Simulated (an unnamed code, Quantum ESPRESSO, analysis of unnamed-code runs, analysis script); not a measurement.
Records of electronic-structure calculations.

**Al_i (4-fold void) in AlP (F-43m): levels and formation energies (Quantum ESPRESSO)**

The cell holds 55 atoms: 28 Al and 27 P. Cell: a = 11.598 Å, b = 11.598 Å, c = 11.598 Å, α = 60.0°, β = 60.0°, γ = 60.0°. It derives from AlP (space group F-43m). Nearest the centre at fractional (0.250, 0.917, 0.250): Al55 at 0.06 Å, Al21 at 2.51 Å, Al19 at 2.58 Å, Al3 at 2.59 Å, Al33 at 2.59 Å, P32 at 2.69 Å, P2 at 2.69 Å, P16 at 2.69 Å.

* method: Quantum ESPRESSO plane-wave DFT, PBEsol, GBRV 1.5 PBEsol potentials; relaxation of all atoms of a defect supercell (and 4 further levels or steps)
* program: Quantum ESPRESSO 7.5 and analysis script
* settings of one run: k points one point (1/4, 1/4, 1/4), cutoff 544.228 eV, 114 bands, potential files P: p_pbesol_v1.5.uspp.F.UPF, Al: al_pbesol_v1.uspp.F.UPF, valence P: 5.0, Al: 3.0 e, potential kinds P: us, Al: us, pp set GBRV 1.5 PBEsol, ecut scale 0.9, cell from relaxed with Quantum ESPRESSO at this level in an earlier run
* cost: 8 runs, 25 min in all on 4 MPI ranks of AMD EPYC 9R14 (Zen 4), shared host (the runs of this entry)
* notes: The program’s warnings: negative rho and the system is metallic, specify occupations. Of the steps between neighbouring charges, (+1/0) (1.72 eV) lies outside the gap. Where such a step puts a carrier into a host band, it costs more at these k-points than at the band edge (no band-filling term is applied), and its value means little; where the carrier stays bound, the too small gap or a large relaxation puts the step outside. Keep in mind: PBEsol makes the gap too small and tends to spread out bound carriers; force components of up to 0.21 eV/Å remain in a run at the final settings.
* gap of the host: 1.45 eV
* level (plus 2/plus 1): 0.53 eV above the valence top
* formation energy at charge plus 3, Fermi level at the valence top, the exchanged atoms from their elements: 1.20 eV
* formation energy at charge plus 2, Fermi level at the valence top, the exchanged atoms from their elements: 1.25 eV
* formation energy at charge plus 1, Fermi level at the valence top, the exchanged atoms from their elements: 1.78 eV

With Quantum ESPRESSO, Al_i (4-fold void) has (+2/+1) at 0.53 eV above the valence top and, in doubt (see the remarks), (+3/+2) at 0.05 eV, in a gap of 1.45 eV (charges 0 to +3 were run). The largest correction, 1.923 eV at charge +3, is 1.677 eV from the point charge and 0.246 eV from the shift.

[Hosts, paths, dates, database ids (printed as entryN), source tags and the programs' standing remarks are cut or masked in the printed files.]
